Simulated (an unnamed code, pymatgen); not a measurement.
# LaSi3Ir: is the PBEsol cell converged?

A determination of LaSi3Ir (Materials Research Bulletin 19 115 1984; from the Crystallography Open Database) has the symmetry I4mm by its coordinates and, in the standard setting, a = 4.2780 Å, c = 9.8300 Å; the temperature isn't stated. Of 1 other database entry left by a screen for date, conditions and known doubts (one for each paper, copies merged, outliers from papers on other subjects dropped), 1 agrees within 0.3 % on the edges; its volume differs by +0.3 %. An edge of 4.2784 Å at 300 K is reported in arxiv:1407.6680. The calculations give a static lattice, without the thermal and zero-point expansion that the measured cell holds, so a cell somewhat smaller than measured can be the better one. Before PBEsol is judged against this, how far do numerical settings move its result?

Program: the unnamed code. Level of theory: plane-wave DFT, scalar-relativistic, without spin-orbit coupling; levels PBEsol and LDA-D4, program as each step says. Results are calculated unless marked as measured.

Report form: the programs' logs are mostly left out.

### Step 1. Set-up

The structure is tetragonal, space group I4mm (No. 107). The conventional cell has a = 4.278 Å, b = 4.278 Å, c = 9.830 Å, α = 90.00°, β = 90.00°, γ = 90.00°. Nearest to La lie 12 Si at 3.15 to 3.34 Å and 5 Ir at 3.39 Å. Nearest to Si lie 2 Ir at 2.38 Å and 6 Si at 2.60 to 3.03 Å and 4 La at 3.17 to 3.34 Å. Nearest to Si lie 1 Ir at 2.40 Å and 4 Si at 2.60 Å and 4 La at 3.15 Å. Ir has 5 Si at 2.38 to 2.40 Å and 5 La at 3.39 Å nearest. Farther neighbours are not listed.

Structure file:

```cif
data_structure
_symmetry_space_group_name_H-M 'I4mm'
_symmetry_Int_Tables_number 107
_cell_length_a 4.2780
_cell_length_b 4.2780
_cell_length_c 9.8300
_cell_angle_alpha 90.000
_cell_angle_beta 90.000
_cell_angle_gamma 90.000
_cell_volume 179.90
loop_
_atom_site_label
_atom_site_type_symbol
_atom_site_symmetry_multiplicity
_atom_site_Wyckoff_symbol
_atom_site_fract_x
_atom_site_fract_y
_atom_site_fract_z
_atom_site_occupancy
La1 La 2 a 0.00000 0.00000 0.00000 1
Si1 Si 4 b 0.00000 0.50000 0.26150 1
Si2 Si 2 a 0.00000 0.00000 0.41120 1
Ir1 Ir 2 a 0.50000 0.50000 0.15530 1
```

### Step 2. PBEsol, the base run

PBEsol is the base level; it sets the cell against which the other runs are read. The cutoff is 420 eV.

Input file input.yaml:

```yaml
crystal:
  lattice:
    - [-2.139, 2.139, 4.915]
    - [2.139, -2.139, 4.915]
    - [2.139, 2.139, -4.915]
  atoms:
    - { symbol: La, position: [0.0, 0.0, 0.0] }
    - { symbol: Si, position: [0.7615, 0.2615, 0.5] }
    - { symbol: Si, position: [0.2615, 0.7615, 0.5] }
    - { symbol: Si, position: [0.4112, 0.4112, 0.0] }
    - { symbol: Ir, position: [0.6553, 0.6553, 0.0] }
kpoints:
  mp_grid: { grid: [11, 11, 11] }
scf:
  occupations: { method: fermi_dirac, width: 0.05 }
hamiltonian:
  xc: pbesol
  pseudopotentials: { kind: paw, paw: { folder: soft_1 }, xc_functional: pbe }
relax:
  f_tol: 0.01
  max_steps: 60
  cell: { stress_tol: 0.02 }
output:
  forces: true
  stress: true
  write_density: true
  write_potential: true
  elf: true
  volumetric_format: npy
```

Launch:

```sh
dft run input.yaml --threads 4 --pin off --max-ram 10240MiB --backend cpu --events-out ev --progress --plain --runs-dir out
```

It took 36 s on 4 threads of AMD EPYC 9R14 (Zen 4), shared host; peak memory 0.72 GiB.

The PAW files were generated with PBE; the program regenerates their frozen core and local potential for this functional.

Step by step:

```
step  energy less that of the first step (eV)  largest force component (eV/Å)  pressure (GPa)  volume (Å³)
   1                                   0.0000                          0.3136           -1.62        89.95
   2                                  -0.0093                          0.1252            0.77        88.37
   3                                  -0.0111                          0.0344            0.07        88.76
   4                                  -0.0113                          0.0112           -0.06        88.85
   5                                  -0.0113                          0.0019            0.00        88.83
  6*                                  -0.0112                          0.0019            0.00        88.83
```

Relaxation steps marked * repeat the geometry before them on a plane-wave basis chosen anew for their cell, so energy and pressure can jump there.

The run keeps the 8 symmetry operations that it works with, so distortions that break them were not tested.

```
conventional cell, symmetrised  before  after  change
                         a (Å)   4.278  4.254  -0.6 %
                         b (Å)   4.278  4.254  -0.6 %
                         c (Å)   9.830  9.818  -0.1 %
              volume (Å³/atom)   17.99  17.77  -1.3 %
```

The atoms that moved most (Å, as changes of fractional coordinates times the final cell):

```
atom     dx     dy      dz  length
 Ir5  0.000  0.000  -0.016   0.016
 Si4  0.000  0.000   0.013   0.013
 La1  0.000  0.000  -0.013   0.013
 Si3  0.000  0.000   0.008   0.008
 Si2  0.000  0.000   0.008   0.008
```

The relaxed structure:

```xyz
5
Lattice="-2.1269 2.1269 4.9088 2.1269 -2.1269 4.9088 2.1269 2.1269 -4.9088" Properties=species:S:1:pos:R:3 pbc="T T T"
La    0.0000    0.0000   -0.0133
Si    0.0000    2.1269    2.5753
Si    2.1269    0.0000    2.5753
Si    0.0000    0.0000    4.0503
Ir    0.0000    0.0000    6.4174
```

Conventional cell: a = 4.2538 Å (-0.56 %), c = 9.8175 Å (-0.13 %); volume 17.765 Å³ an atom.

PBEsol: volume error -1.3 %.

### Step 3. PBEsol, k-mesh 6×6×6

This run takes the base input with another k-mesh, to see whether the cell has converged in Brillouin-zone sampling.

input.yaml: that of step 2 with these lines changed.

```diff
@@ -12,3 +12,3 @@
 kpoints:
-  mp_grid: { grid: [11, 11, 11] }
+  mp_grid: { grid: [6, 6, 6] }
 scf:
@@ -25,5 +25 @@
   stress: true
-  write_density: true
-  write_potential: true
-  elf: true
-  volumetric_format: npy
```

It took 7.8 s on 4 threads; peak memory 0.57 GiB; 28 s of CPU time.

Conventional cell: a = 4.2524 Å (-0.60 %), c = 9.8160 Å (-0.14 %); volume 17.750 Å³ an atom.

PBEsol, k-mesh 6×6×6: volume error -1.3 %, against -1.3 % for PBEsol; the edges move by 0.03 % at most.

### Step 4. PBEsol, cutoff 300 eV

This run takes the base input with another plane-wave cutoff. Stress converges more slowly with the basis than energy does, so cells feel a low cutoff first.

input.yaml: that of step 3 with these lines changed.

```diff
@@ -12,3 +12,3 @@
 kpoints:
-  mp_grid: { grid: [6, 6, 6] }
+  mp_grid: { grid: [11, 11, 11] }
 scf:
@@ -25 +25,3 @@
   stress: true
+basis:
+  ecutwfc: 300
```

Run time: 27 s. Hardware: 4 threads; peak memory 0.69 GiB.

Conventional cell: a = 4.2548 Å (-0.54 %), c = 9.8215 Å (-0.09 %); volume 17.780 Å³ an atom.

PBEsol, cutoff 300 eV: volume error -1.2 %, against -1.3 % for PBEsol; the edges move by 0.04 % at most.

### Step 5. PBEsol, cutoff 600 eV

input.yaml: that of step 4 with these lines changed.

```diff
@@ -26,2 +26,2 @@
 basis:
-  ecutwfc: 300
+  ecutwfc: 600
```

Elapsed: 35 s, on 4 threads; peak memory 0.92 GiB; 2.2 min of CPU time.

Conventional cell: a = 4.2538 Å (-0.57 %), c = 9.8173 Å (-0.13 %); volume 17.764 Å³ an atom.

PBEsol, cutoff 600 eV: volume error -1.3 %, against -1.3 % for PBEsol; the edges move by 0.00 % at most.

### Step 6. PBEsol, k-mesh 14×14×14

input.yaml: that of step 5 with these lines changed.

```diff
@@ -12,3 +12,3 @@
 kpoints:
-  mp_grid: { grid: [11, 11, 11] }
+  mp_grid: { grid: [14, 14, 14] }
 scf:
@@ -25,3 +25 @@
   stress: true
-basis:
-  ecutwfc: 600
```

The job ended after 47 s (4 threads; peak memory 0.9 GiB).

Conventional cell: a = 4.2542 Å (-0.56 %), c = 9.8151 Å (-0.15 %); volume 17.763 Å³ an atom.

PBEsol, k-mesh 14×14×14: volume error -1.3 %, against -1.3 % for PBEsol; the edges move by 0.02 % at most.

### Step 7. LDA-D4, varied settings

The next run changes the settings shown in the input.

input.yaml, the sections that differ from step 6:

```yaml
kpoints:
  mp_grid: { grid: [11, 11, 11] }
scf:
  occupations: { method: fermi_dirac, width: 0.05 }
  max_iter: 80
hamiltonian:
  xc: lda
  pseudopotentials: { kind: paw, paw: { folder: soft_1 }, xc_functional: pbe }
  dispersion: d4
relax:
  f_tol: 0.01
  max_steps: 30
  cell: { stress_tol: 0.02 }
# crystal, output: as in step 6
```

It took 31 s on 4 threads; peak memory 0.7 GiB; 2 min of CPU time.

The run finished. A setting was moved off its sound value on purpose, so it serves as a test and not as the result.

The fault put into the input: dispersion added to a functional that already overbinds.

Cell at the end: a = 4.181 Å, c = 9.674 Å, against 4.254, 9.818 Å for PBEsol.

LDA already mimics and overshoots short-range attraction, so a dispersion term counts it twice. The cure is to pair dispersion with a GGA or meta-GGA that was fitted with it.

### Step 8. Side by side

```
                    run  Δa (%)  Δc (%)     c/a  ΔV (%)  largest atom shift from the start (Å)  wall time
                 PBEsol   -0.56   -0.13  2.3079    -1.3                                  0.016       36 s
   PBEsol, k-mesh 6×6×6   -0.60   -0.14  2.3083    -1.3                                  0.017      7.8 s
  PBEsol, cutoff 300 eV   -0.54   -0.09  2.3083    -1.2                                  0.015       27 s
  PBEsol, cutoff 600 eV   -0.57   -0.13  2.3079    -1.3                                  0.016       35 s
PBEsol, k-mesh 14×14×14   -0.56   -0.15  2.3071    -1.3                                  0.016       47 s
```

The measured c/a is 2.2978. Shifts are changes of fractional coordinates times the final cell. The unnamed code times are on 4 threads of AMD EPYC 9R14 (Zen 4), shared host.

### Step 9. Outcome

- measured volume: 17.990 Å³ an atom
- PBEsol, base settings: 17.765 Å³ an atom (-1.3 %)
- range over the runs of the table: -1.3 to -1.2 %

Among the runs of the table, settings move the PBEsol volume by 0.1 points at most (PBEsol, cutoff 300 eV) and single edges by 0.04 %, against a volume error of -1.3 % in the base run. A denser mesh and a higher cutoff move no edge by more than 0.03 %. Thermal and zero-point motion add to the measured volume, from a few tenths of a percent in stiff or open networks to a few percent in soft salts, soft metals and crystals of the lightest elements. A static lattice lacks it, so the fair target lies below the measured volume, by an amount that wasn't calculated. The other entries differ from the reference by up to 0.3 % in volume. A run of the series with spin-orbit coupling shifts the PBEsol volume by -0.1 points. The series held 14 more runs that this account leaves out, of which 4 used unsound settings on purpose. Their results may lie outside the ranges given here.

[Logs are printed without paths, hosts, clocks, repeated set-up lines and the standing remarks that a program may print on its own settings, such as how far it seeks lower states.]

[Hosts, paths, dates, database ids (printed as entryN), source tags and the programs' standing remarks are cut or masked in the printed files.]

[Quantum ESPRESSO's closing line is left out.]
